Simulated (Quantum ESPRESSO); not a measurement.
# IrO2: valence-band photoemission, part 9 of 22

Wanted: projected DOS of IrO2, weighted into photoemission and X-ray emission spectra, at several levels of theory.

From the literature, measured:
- Band energy, d-band center of the valence band photoemission spectrum relative to the Fermi level: -2.78 eV (valence band photoemission, background-corrected; rutile Ir oxide reference; Centroid computed from the measured valence band spectrum; occupied states only, includes O 2p contribution, depends on background and integration range). “Sub-10-nm-sized Au@AuxIr1−x metal-core/alloy-shell nanoparticles as highly durable catalysts for acidic water splitting”, 2024, pmc:10914371.
- Spin–orbit splitting, Ir 4f core level splitting (4f5/2 - 4f7/2), approximate: 3 eV (XPS, monochromatic Al K-alpha; sintered polycrystalline pellet, fractured in vacuum; core-level 4f splitting from peak positions, not a valence band splitting). “Anomalies in the electronic structure of a 5d transition metal oxide, IrO2”, 2021, arxiv:2109.12330.

Quantum ESPRESSO 7.5; DFT, PBE, plane waves, ultrasoft GBRV pseudopotentials, scalar-relativistic (the session's first sound run).

So far. Step 6 (With spin–orbit coupling: self-consistent run): The run ends at a pressure of 5.74 GPa, with forces up to 0.039 eV/Å. Step 8 (With a Hubbard U: self-consistent run): The run ends at a pressure of 6.37 GPa, with forces up to 0.062 eV/Å.

## 10. Projected DOS and spectra

Level of this step: DFT, PBE+U, plane waves, ultrasoft GBRV pseudopotentials, scalar-relativistic (Quantum ESPRESSO).

projwfc.x splits the states by atom and shell, which the spectra need, since each shell has its own cross section.

Input file projwfc.in:

```
&projwfc
  prefix = 'pes'
  outdir = './tmp'
  filpdos = 'pes'
  ngauss = 0
  degauss = 0.00735
  DeltaE = 0.05
  Emin = -16.32
  Emax = 25.68
/
```

Started as:

```console
> OMP_NUM_THREADS=1 mpirun -n 4 projwfc.x -nk 4 -in projwfc.in > projwfc.out
```

The log of the run:

```text
[banner, memory and clock lines left out]
Program PROJWFC v.7.5 starts

          URL

     ./tmp/pes.save/

     IMPORTANT: XC functional enforced from input :
     Exchange-correlation= PBE
                           (   1   4   3   4   0   0   0)
     Any further DFT definition will be discarded
     Please, verify this is what you really want

     G-vector sticks info

     Check: negative core charge=   -0.000002

     negative rho (up, down):  3.110E-01 3.110E-01

     Gaussian broadening (read from input): ngauss,degauss=   0    0.007350

     Calling projwave ....

  Problem Sizes
  natomwfc =           40
  nbnd     =           44
  nkstot   =          294
  npwx     =         1868
  nkb      =           94

     Atomic states used for projection
     (read from pseudopotential files):

     state #   1: atom   1 (Ir ), wfc  1 (l=1 m= 1)
     state #   2: atom   1 (Ir ), wfc  1 (l=1 m= 2)
     state #   3: atom   1 (Ir ), wfc  1 (l=1 m= 3)
     state #   4: atom   1 (Ir ), wfc  2 (l=2 m= 1)
     state #   5: atom   1 (Ir ), wfc  2 (l=2 m= 2)
     state #   6: atom   1 (Ir ), wfc  2 (l=2 m= 3)
     state #   7: atom   1 (Ir ), wfc  2 (l=2 m= 4)
     state #   8: atom   1 (Ir ), wfc  2 (l=2 m= 5)
     state #   9: atom   1 (Ir ), wfc  3 (l=0 m= 1)
     state #  10: atom   1 (Ir ), wfc  4 (l=1 m= 1)
     state #  11: atom   1 (Ir ), wfc  4 (l=1 m= 2)
     state #  12: atom   1 (Ir ), wfc  4 (l=1 m= 3)
     state #  13: atom   2 (Ir1), wfc  1 (l=1 m= 1)
     state #  14: atom   2 (Ir1), wfc  1 (l=1 m= 2)
     state #  15: atom   2 (Ir1), wfc  1 (l=1 m= 3)
     state #  16: atom   2 (Ir1), wfc  2 (l=2 m= 1)
     state #  17: atom   2 (Ir1), wfc  2 (l=2 m= 2)
     state #  18: atom   2 (Ir1), wfc  2 (l=2 m= 3)
     state #  19: atom   2 (Ir1), wfc  2 (l=2 m= 4)
     state #  20: atom   2 (Ir1), wfc  2 (l=2 m= 5)
     state #  21: atom   2 (Ir1), wfc  3 (l=0 m= 1)
     state #  22: atom   2 (Ir1), wfc  4 (l=1 m= 1)
     state #  23: atom   2 (Ir1), wfc  4 (l=1 m= 2)
     state #  24: atom   2 (Ir1), wfc  4 (l=1 m= 3)
     state #  25: atom   3 (O  ), wfc  1 (l=0 m= 1)
     state #  26: atom   3 (O  ), wfc  2 (l=1 m= 1)
     state #  27: atom   3 (O  ), wfc  2 (l=1 m= 2)
     state #  28: atom   3 (O  ), wfc  2 (l=1 m= 3)
     state #  29: atom   4 (O  ), wfc  1 (l=0 m= 1)
     state #  30: atom   4 (O  ), wfc  2 (l=1 m= 1)
     state #  31: atom   4 (O  ), wfc  2 (l=1 m= 2)
     state #  32: atom   4 (O  ), wfc  2 (l=1 m= 3)
     state #  33: atom   5 (O  ), wfc  1 (l=0 m= 1)
     state #  34: atom   5 (O  ), wfc  2 (l=1 m= 1)
     state #  35: atom   5 (O  ), wfc  2 (l=1 m= 2)
     state #  36: atom   5 (O  ), wfc  2 (l=1 m= 3)
     state #  37: atom   6 (O  ), wfc  1 (l=0 m= 1)
     state #  38: atom   6 (O  ), wfc  2 (l=1 m= 1)
     state #  39: atom   6 (O  ), wfc  2 (l=1 m= 2)
     state #  40: atom   6 (O  ), wfc  2 (l=1 m= 3)

 k =   0.0000000000  0.0000000000  0.0000000000
==== e(   1) =   -36.24840 eV ====
     psi = 0.487*[#  14]+0.487*[#  15]+0.004*[#   2]+0.004*[#   3]+0.002*[#  31]
          +0.002*[#  32]+0.002*[#  39]+0.002*[#  40]+0.002*[#  11]+0.002*[#  12]
          +0.002*[#  29]+0.002*[#  37]
    |psi|^2 = 1.000
==== e(   2) =   -36.24815 eV ====
     psi = 0.486*[#   2]+0.486*[#   3]+0.004*[#  14]+0.004*[#  15]+0.002*[#  27]
          +0.002*[#  28]+0.002*[#  35]+0.002*[#  36]+0.002*[#  23]+0.002*[#  24]
          +0.002*[#  25]+0.002*[#  33]
    |psi|^2 = 1.000
==== e(   3) =   -36.12689 eV ====
     psi = 0.486*[#   1]+0.485*[#  13]+0.008*[#  10]+0.008*[#  22]+0.003*[#  26]
          +0.003*[#  30]+0.003*[#  34]+0.003*[#  38]
    |psi|^2 = 1.000
==== e(   4) =   -36.11040 eV ====
     psi = 0.488*[#  13]+0.488*[#   1]+0.010*[#  10]+0.010*[#  22]+0.001*[#  26]
          +0.001*[#  30]+0.001*[#  34]+0.001*[#  38]
    |psi|^2 = 1.000
==== e(   5) =   -36.00257 eV ====
     psi = 0.490*[#  14]+0.490*[#  15]+0.004*[#   2]+0.004*[#   3]+0.003*[#  11]
          +0.003*[#  12]+0.002*[#  25]+0.002*[#  33]
    |psi|^2 = 1.000
==== e(   6) =   -36.00231 eV ====
     psi = 0.490*[#   2]+0.490*[#   3]+0.004*[#  14]+0.004*[#  15]+0.003*[#  23]
          +0.003*[#  24]+0.002*[#  29]+0.002*[#  37]
    |psi|^2 = 1.000
==== e(   7) =    -7.15836 eV ====
     psi = 0.174*[#   9]+0.174*[#  21]+0.160*[#  25]+0.160*[#  29]+0.160*[#  33]
          +0.160*[#  37]+0.003*[#   4]+0.003*[#  16]+0.001*[#   8]+0.001*[#  20]

    |psi|^2 = 0.997
==== e(   8) =    -5.93336 eV ====
     psi = 0.190*[#  25]+0.190*[#  29]+0.190*[#  33]+0.190*[#  37]+0.055*[#   4]
          +0.055*[#  16]+0.051*[#   8]+0.051*[#  20]+0.010*[#   9]+0.010*[#  21]

    |psi|^2 = 1.000
==== e(   9) =    -4.87034 eV ====
     psi = 0.420*[#  29]+0.420*[#  37]+0.044*[#  11]+0.044*[#  12]+0.031*[#  23]
          +0.031*[#  24]+0.002*[#   2]+0.002*[#   3]+0.002*[#  14]+0.002*[#  15]

    |psi|^2 = 0.998
==== e(  10) =    -4.87016 eV ====
     psi = 0.420*[#  25]+0.420*[#  33]+0.044*[#  23]+0.044*[#  24]+0.031*[#  11]
          +0.031*[#  12]+0.002*[#  14]+0.002*[#  15]+0.002*[#   2]+0.002*[#   3]

    |psi|^2 = 0.998
==== e(  11) =     4.00850 eV ====
     psi = 0.094*[#   8]+0.094*[#  20]+0.076*[#  27]+0.076*[#  28]+0.076*[#  31]
          +0.076*[#  32]+0.076*[#  35]+0.076*[#  36]+0.076*[#  39]+0.076*[#  40]
          +0.052*[#   4]+0.052*[#  16]+0.045*[#   9]+0.045*[#  21]+0.002*[#  25]
          +0.002*[#  29]+0.002*[#  33]+0.002*[#  37]
    |psi|^2 = 0.998
==== e(  12) =     4.40608 eV ====
     psi = 0.207*[#   4]+0.207*[#  16]+0.062*[#  27]+0.062*[#  28]+0.062*[#  31]
          +0.062*[#  32]+0.062*[#  35]+0.062*[#  36]+0.062*[#  39]+0.062*[#  40]
          +0.044*[#   8]+0.044*[#  20]
    |psi|^2 = 0.998
==== e(  13) =     5.83199 eV ====
     psi = 0.242*[#  19]+0.242*[#   7]+0.064*[#  27]+0.064*[#  28]+0.064*[#  31]
          +0.064*[#  32]+0.064*[#  35]+0.064*[#  36]+0.064*[#  39]+0.064*[#  40]

    |psi|^2 = 0.996
==== e(  14) =     6.10975 eV ====
     psi = 0.260*[#  30]+0.260*[#  38]+0.207*[#   5]+0.207*[#   6]+0.033*[#  17]
          +0.033*[#  18]
    |psi|^2 = 0.999
==== e(  15) =     6.10976 eV ====
     psi = 0.260*[#  26]+0.260*[#  34]+0.207*[#  17]+0.207*[#  18]+0.033*[#   5]
          +0.033*[#   6]
    |psi|^2 = 0.999
==== e(  16) =     8.88530 eV ====
     psi = 0.231*[#  26]+0.231*[#  30]+0.231*[#  34]+0.231*[#  38]+0.034*[#  10]
          +0.034*[#  22]+0.003*[#   1]+0.003*[#  13]
    |psi|^2 = 0.997
[...]
+0.098*[#  32]+0.098*[#  39]+0.098*[#  40]+0.042*[#  11]+0.042*[#  12]
          +0.003*[#  25]+0.003*[#  33]+0.003*[#   2]+0.003*[#   3]+0.001*[#  23]
          +0.001*[#  24]
[...]
+0.098*[#  28]+0.098*[#  35]+0.098*[#  36]+0.042*[#  23]+0.042*[#  24]
[...]
+0.047*[#   8]+0.047*[#  20]
[...]
+0.003*[#   4]+0.003*[#  16]+0.003*[#   1]+0.003*[#  13]
[...]
+0.002*[#  23]+0.002*[#  24]
[...]
+0.002*[#  11]+0.002*[#  12]
[...]
+0.001*[#  13]
[...]
+0.030*[#  17]+0.030*[#  18]
[...]
+0.030*[#   5]+0.030*[#   6]
[...]
+0.003*[#  25]+0.003*[#  29]+0.003*[#  33]+0.003*[#  37]
[...]
+0.001*[#  12]
[...]
+0.001*[#  24]
[...]
+0.002*[#  12]
[...]
+0.002*[#  24]
[...]
+0.004*[#  26]+0.004*[#  30]+0.004*[#  34]+0.004*[#  38]
[...]
psi = 0.001*[#   9]+0.001*[#  21]
[...]
+0.001*[#  25]+0.001*[#  29]+0.001*[#  33]+0.001*[#  37]
[...]
psi = 0.013*[#   7]+0.013*[#  19]
[...]
+0.001*[#  37]+0.001*[#  38]+0.001*[#   4]+0.001*[#  16]
[...]
+0.006*[#  13]
[...]
+0.003*[#  15]
[...]
k =   0.0000000000  0.0000000000  0.2377160767
[...]
+0.005*[#  25]+0.005*[#  29]+0.005*[#  33]+0.005*[#  37]
[...]
+0.002*[#  33]+0.002*[#  37]+0.001*[#   9]+0.001*[#  21]
[...]
+0.001*[#  26]+0.001*[#  30]+0.001*[#  34]+0.001*[#  38]
[...]
+0.020*[#  26]+0.020*[#  30]+0.020*[#  34]+0.020*[#  38]
[...]
psi = 0.001*[#   9]+0.001*[#  21]
[...]
psi = 0.011*[#   7]+0.011*[#  19]
[...]
k =   0.0000000000  0.0000000000  0.3565741151
[...]
psi = 0.493*[#  13]+0.493*[#   1]+0.002*[#   9]+0.002*[#  21]
[...]
+0.002*[#   1]+0.002*[#  13]+0.001*[#   9]+0.001*[#  21]
[...]
+0.004*[#  35]+0.004*[#  36]+0.004*[#  39]+0.004*[#  40]
[...]
+0.007*[#  33]+0.007*[#  37]+0.005*[#  10]+0.005*[#  22]
[...]
+0.003*[#  33]+0.003*[#  37]+0.002*[#  10]+0.002*[#  22]
[...]
psi = 0.002*[#   9]+0.002*[#  21]
[...]
psi = 0.009*[#   7]+0.009*[#  19]
[...]
k =   0.0000000000  0.0000000000  0.4754321535
[...]
psi = 0.492*[#  13]+0.491*[#   1]+0.002*[#   9]+0.002*[#  21]
[...]
psi = 0.004*[#   9]+0.004*[#  21]
[...]
psi = 0.001*[#  10]+0.001*[#  22]
[...]
psi = 0.006*[#   7]+0.006*[#  19]
[...]
k =   0.0000000000  0.0000000000  0.5942901919
[...]
psi = 0.002*[#  22]+0.002*[#  10]
[...]
psi = 0.004*[#   7]+0.004*[#  19]
[...]
k =   0.0000000000  0.0000000000 -0.7131482302
[...]
psi = 0.009*[#  22]+0.001*[#  25]+0.001*[#  33]
[...]
psi = 0.009*[#  10]+0.001*[#  29]+0.001*[#  37]
[...]
k =   0.0000000000  0.1250000000  0.0000000000
[...]
psi = 0.001*[#   9]+0.001*[#  21]
[...]
psi = 0.001*[#  10]+0.001*[#  22]
[...]
+0.006*[#  28]+0.006*
[... cut ...]
#  16]+0.185*[#   8]+0.102*[#  20]+0.097*[#  29]+0.097*[#  37]
[...]
+0.018*[#  18]
[...]
+0.001*[#   4]
[...]
psi = 0.002*[#  21]
[...]
psi = 0.005*[#  23]+0.005*[#  24]
[...]
+0.001*[#  33]
[...]
+0.003*[#  15]
[...]
+0.002*[#   1]
[...]
psi = 0.002*[#   5]+0.002*[#   6]
[...]
k =  -0.3750000000  0.3750000000 -0.1188580384
[...]
+0.001*[#  29]+0.001*[#  37]
[...]
+0.001*[#  25]+0.001*[#  33]
[...]
+0.003*[#  34]
[...]
+0.003*[#  14]+0.003*[#  15]
[...]
+0.002*[#  18]
[...]
+0.001*[#   6]+0.001*[#  17]+0.001*[#  18]
[...]
+0.002*[#  33]+0.002*[#  37]+0.002*[#  12]+0.001*[#  16]
[...]
+0.003*[#  12]+0.002*[#  14]+0.002*[#  15]+0.001*[#  19]
[...]
+0.003*[#  18]+0.003*[#  22]+0.002*[#   8]
[...]
+0.008*[#  19]+0.002*[#  29]+0.002*[#  37]
[...]
+0.003*[#  25]+0.003*[#  33]+0.001*[#  23]+0.001*[#  24]
[...]
+0.003*[#  30]+0.003*[#  38]
[...]
+0.001*[#  23]+0.001*[#  24]
[...]
+0.003*[#  17]+0.003*[#  18]+0.002*[#  23]+0.002*[#  24]
[...]
+0.002*[#  23]+0.002*[#  24]+0.002*[#  11]+0.002*[#  12]
[...]
+0.001*[#  30]+0.001*[#  38]+0.001*[#  23]+0.001*[#  24]
[...]
+0.001*[#  11]+0.001*[#  12]
[...]
+0.001*[#  28]+0.001*[#  35]+0.001*[#  36]
[...]
+0.004*[#  18]+0.002*[#   4]
[...]
+0.004*[#  40]+0.003*[#   5]+0.003*[#   6]
[...]
psi = 0.392*[#  21]+0.083*[#  23]+0.083*[#  24]+0.043*[#   9]+0.040*[#  25]
[...]
+0.003*[#   8]+0.003*[#  26]+0.003*[#  34]
[...]
psi = 0.191*[#   9]+0.038*[#  23]+0.038*[#  24]+0.013*[#  11]+0.013*[#  12]
[...]
+0.002*[#   4]+0.002*[#   8]
[...]
psi = 0.003*[#  22]+0.002*[#  21]+0.001*[#  23]+0.001*[#  24]
    |psi|^2 = 0.011
==== e(  38) =    24.22145 eV ====
     psi = 0.278*[#   9]+0.041*[#  23]+0.041*[#  24]+0.023*[#  11]+0.023*[#  12]
[...]
+0.004*[#  20]+0.002*[#   4]+0.002*[#   8]
    |psi|^2 = 0.569
==== e(  39) =    26.50245 eV ====
     psi = 0.009*[#  23]+0.009*[#  24]+0.003*[#  11]+0.003*[#  12]
    |psi|^2 = 0.030
==== e(  40) =    26.65644 eV ====
     psi = 0.018*[#  11]+0.018*[#  12]+0.012*[#  23]+0.012*[#  24]+0.010*[#  22]
          +0.008*[#  10]+0.002*[#  21]+0.001*[#  17]+0.001*[#  18]+0.001*[#  25]
          +0.001*[#  26]+0.001*[#  33]+0.001*[#  34]
    |psi|^2 = 0.092
==== e(  41) =    28.33582 eV ====
     psi = 0.205*[#  11]+0.205*[#  12]+0.153*[#  21]+0.073*[#  23]+0.073*[#  24]
          +0.030*[#   9]+0.030*[#  10]+0.009*[#  27]+0.009*[#  28]+0.009*[#  35]
          +0.009*[#  36]+0.004*[#  31]+0.004*[#  32]+0.004*[#  39]+0.004*[#  40]
          +0.002*[#   2]+0.002*[#   3]+0.002*[#  14]+0.002*[#  15]+0.001*[#  22]
          +0.001*[#  25]+0.001*[#  33]+0.001*[#   4]+0.001*[#  26]+0.001*[#  34]

    |psi|^2 = 0.841
==== e(  42) =    29.32970 eV ====
     psi = 0.242*[#  23]+0.242*[#  24]+0.153*[#  11]+0.153*[#  12]+0.006*[#  31]
          +0.006*[#  32]+0.006*[#  39]+0.006*[#  40]+0.003*[#  14]+0.003*[#  15]
          +0.003*[#   2]+0.003*[#   3]+0.003*[#  27]+0.003*[#  28]+0.003*[#  35]
          +0.003*[#  36]
    |psi|^2 = 0.840
==== e(  43) =    30.97590 eV ====
     psi = 0.606*[#  22]+0.049*[#  10]+0.023*[#  21]+0.011*[#  13]+0.011*[#  26]
          +0.011*[#  34]+0.008*[#   9]+0.003*[#  25]+0.003*[#  33]
    |psi|^2 = 0.728
==== e(  44) =    31.88915 eV ====
     psi = 0.616*[#  10]+0.041*[#  22]+0.015*[#  23]+0.015*[#  24]+0.012*[#   1]
          +0.011*[#  30]+0.011*[#  38]+0.011*[#  11]+0.011*[#  12]+0.007*[#   9]
          +0.002*[#  29]+0.002*[#  37]+0.002*[#  26]+0.002*[#  34]
    |psi|^2 = 0.764

 k =  -0.3750000000  0.3750000000 -0.2377160767
==== e(   1) =   -36.24673 eV ====
```

Elapsed: 3.7 s, on 4 MPI ranks of Arm Neoverse V2, shared host; 16 s of CPU time.

Numbers from this step:

```
share of occupied states in no projected shell : 0.0024 of the occupied states in the window
DOS at the Fermi level                         : 2.580 states/eV/cell
```

The DOS has structure finer than the step of the table below, so its rows give means over 1 eV, whole bins alone (the curve runs from -22.5 to 12.0 eV). Peaks (eV: height): total -19.0: 11.4, -7.5: 11.2, -2.1: 8.46, 10.5: 20.4; O 2p -7.5: 6.19, -5.3: 4.35, -2.1: 2.26, 0.3: 1.56; Ir 5d -7.5: 4.56, -5.2: 1.83, -2.1: 5.94, 2.5: 1.77; Ir 6p -19.0: 1.40, 9.3: 1.08, 9.8: 1.69, 11.4: 0.889; Ir 6s -20.0: 0.262, 11.0: 1.10, 11.4: 1.45, 11.8: 1.04.

Table of DOS by E, zero at the Fermi level; means over each step; values in states/eV/cell:

```tsv
E (eV)	total	O 2p	Ir 5d	Ir 6p	Ir 6s	O 2s
-22	0	0	0	0	0	0
-21	0.164	6.5e-4	0.00196	0.0217	0.0373	0.102
-20	2.54	0.0138	0.189	0.361	0.215	1.76
-19	5.27	0.00748	0.465	0.624	0.0435	4.13
-18	0.0204	1.1e-5	2.5e-4	0.00327	8.6e-6	0.0168
-17	0	0	0	0	0	0
-16	0	0	0	0	0	0
-15	0	0	0	0	0	0
-14	0	0	0	0	0	0
-13	0	0	0	0	0	0
-12	0	0	0	0	0	0
-11	0	0	0	0	0	0
-10	0.0455	0.0265	0.0153	1.4e-4	0.00314	3.9e-4
-9	1.34	0.768	0.471	0.0208	0.0631	0.0135
-8	5.22	2.97	1.91	0.174	0.138	0.0231
-7	3.16	1.85	1.10	0.0861	0.0805	0.0340
-6	3.25	2.07	0.924	0.100	0.0852	0.0637
-5	5.41	3.53	1.57	0.181	0.0552	0.0581
-4	3.35	2.34	0.849	0.101	0.0267	0.0249
-3	2.61	1.65	0.884	0.0360	0.0180	0.0171
-2	5.81	1.71	3.91	0.0622	0.0799	0.0289
-1	2.40	1.01	1.32	0.0455	0.00799	0.0101
0	2.85	1.34	1.42	0.0501	0.00710	0.0121
1	0.567	0.259	0.285	0.00870	0.00101	0.00601
2	1.51	0.229	0.973	0.0235	0.00467	0.247
3	2.13	0.576	1.19	0.0506	0.0227	0.245
4	2.81	1.11	1.45	0.0581	0.0157	0.135
5	1.50	0.641	0.717	0.0324	0.0384	0.0514
6	0.261	0.0696	0.0580	0.0362	0.0483	0.0458
7	0.362	0.0646	0.0152	0.110	0.0797	0.0893
8	0.648	0.129	0.0236	0.246	0.108	0.129
9	1.49	0.236	0.0299	0.762	0.182	0.212
10	4.99	0.266	0.0268	1.12	0.428	0.194
11	3.43	0.251	0.0177	0.787	0.909	0.0793
```

This run's widths, added to any smearing of the DOS itself: Gaussian 0.35 eV, Lorentzian 0.1 eV plus 0.08 an eV of depth. Intensity against binding energy, zero at the Fermi level; values in % of the maximum within 13 eV:

```tsv
binding energy (eV)	21.2 eV	150 eV	900 eV	1486.7 eV	5950 eV
0	26.3	25.8	19.8	19.4	19.1
2	99.2	79.2	98.7	98.7	98.7
4	61.3	74.3	27.5	25.3	24.5
6	57.5	69.7	29.0	26.7	26.2
8	64.1	71.4	37.4	35.6	35.5
10	7.13	8.97	4.59	4.19	4.10
12	-	3.41	1.75	1.39	1.22
14	-	3.83	1.98	1.38	1.06
16	-	8.02	4.18	2.69	1.86
18	-	40.9	21.2	13.2	8.71
20	-	70.8	37.2	23.4	15.9
22	-	11.9	6.22	3.91	2.71
```

Spectra as before, but with a recipe of its own (widths, and in some runs the light), which changes peak heights and what is resolved: Gaussian 0.35 eV, Lorentzian 0.1 eV plus 0.08 times the binding energy, linear light, analyser at 0°, Fermi edge at 300 K; some photon energies differ too.

The two runs compared:

```tsv
quantity	this run	base run	difference
DOS at the Fermi level (states/eV/cell)	2.5805	2.5946	-0.0141
```

(Part 9 of 22 ends here.)

[Logs are printed without paths, hosts, clocks, repeated set-up lines and the standing remarks that a program may print on its own settings, such as how far it seeks lower states.]

[Hosts, paths, dates, database ids (printed as entryN), source tags and the programs' standing remarks are cut or masked in the printed files.]

[Maps of the electrostatic potential energy from the unnamed code leave out the sawtooth potential of an applied field or a dipole correction, so their vacuum need not be flat; work functions include it.]

[Peak lists hold at most the 14 tallest peaks of each spectrum; further lines can be left out.]
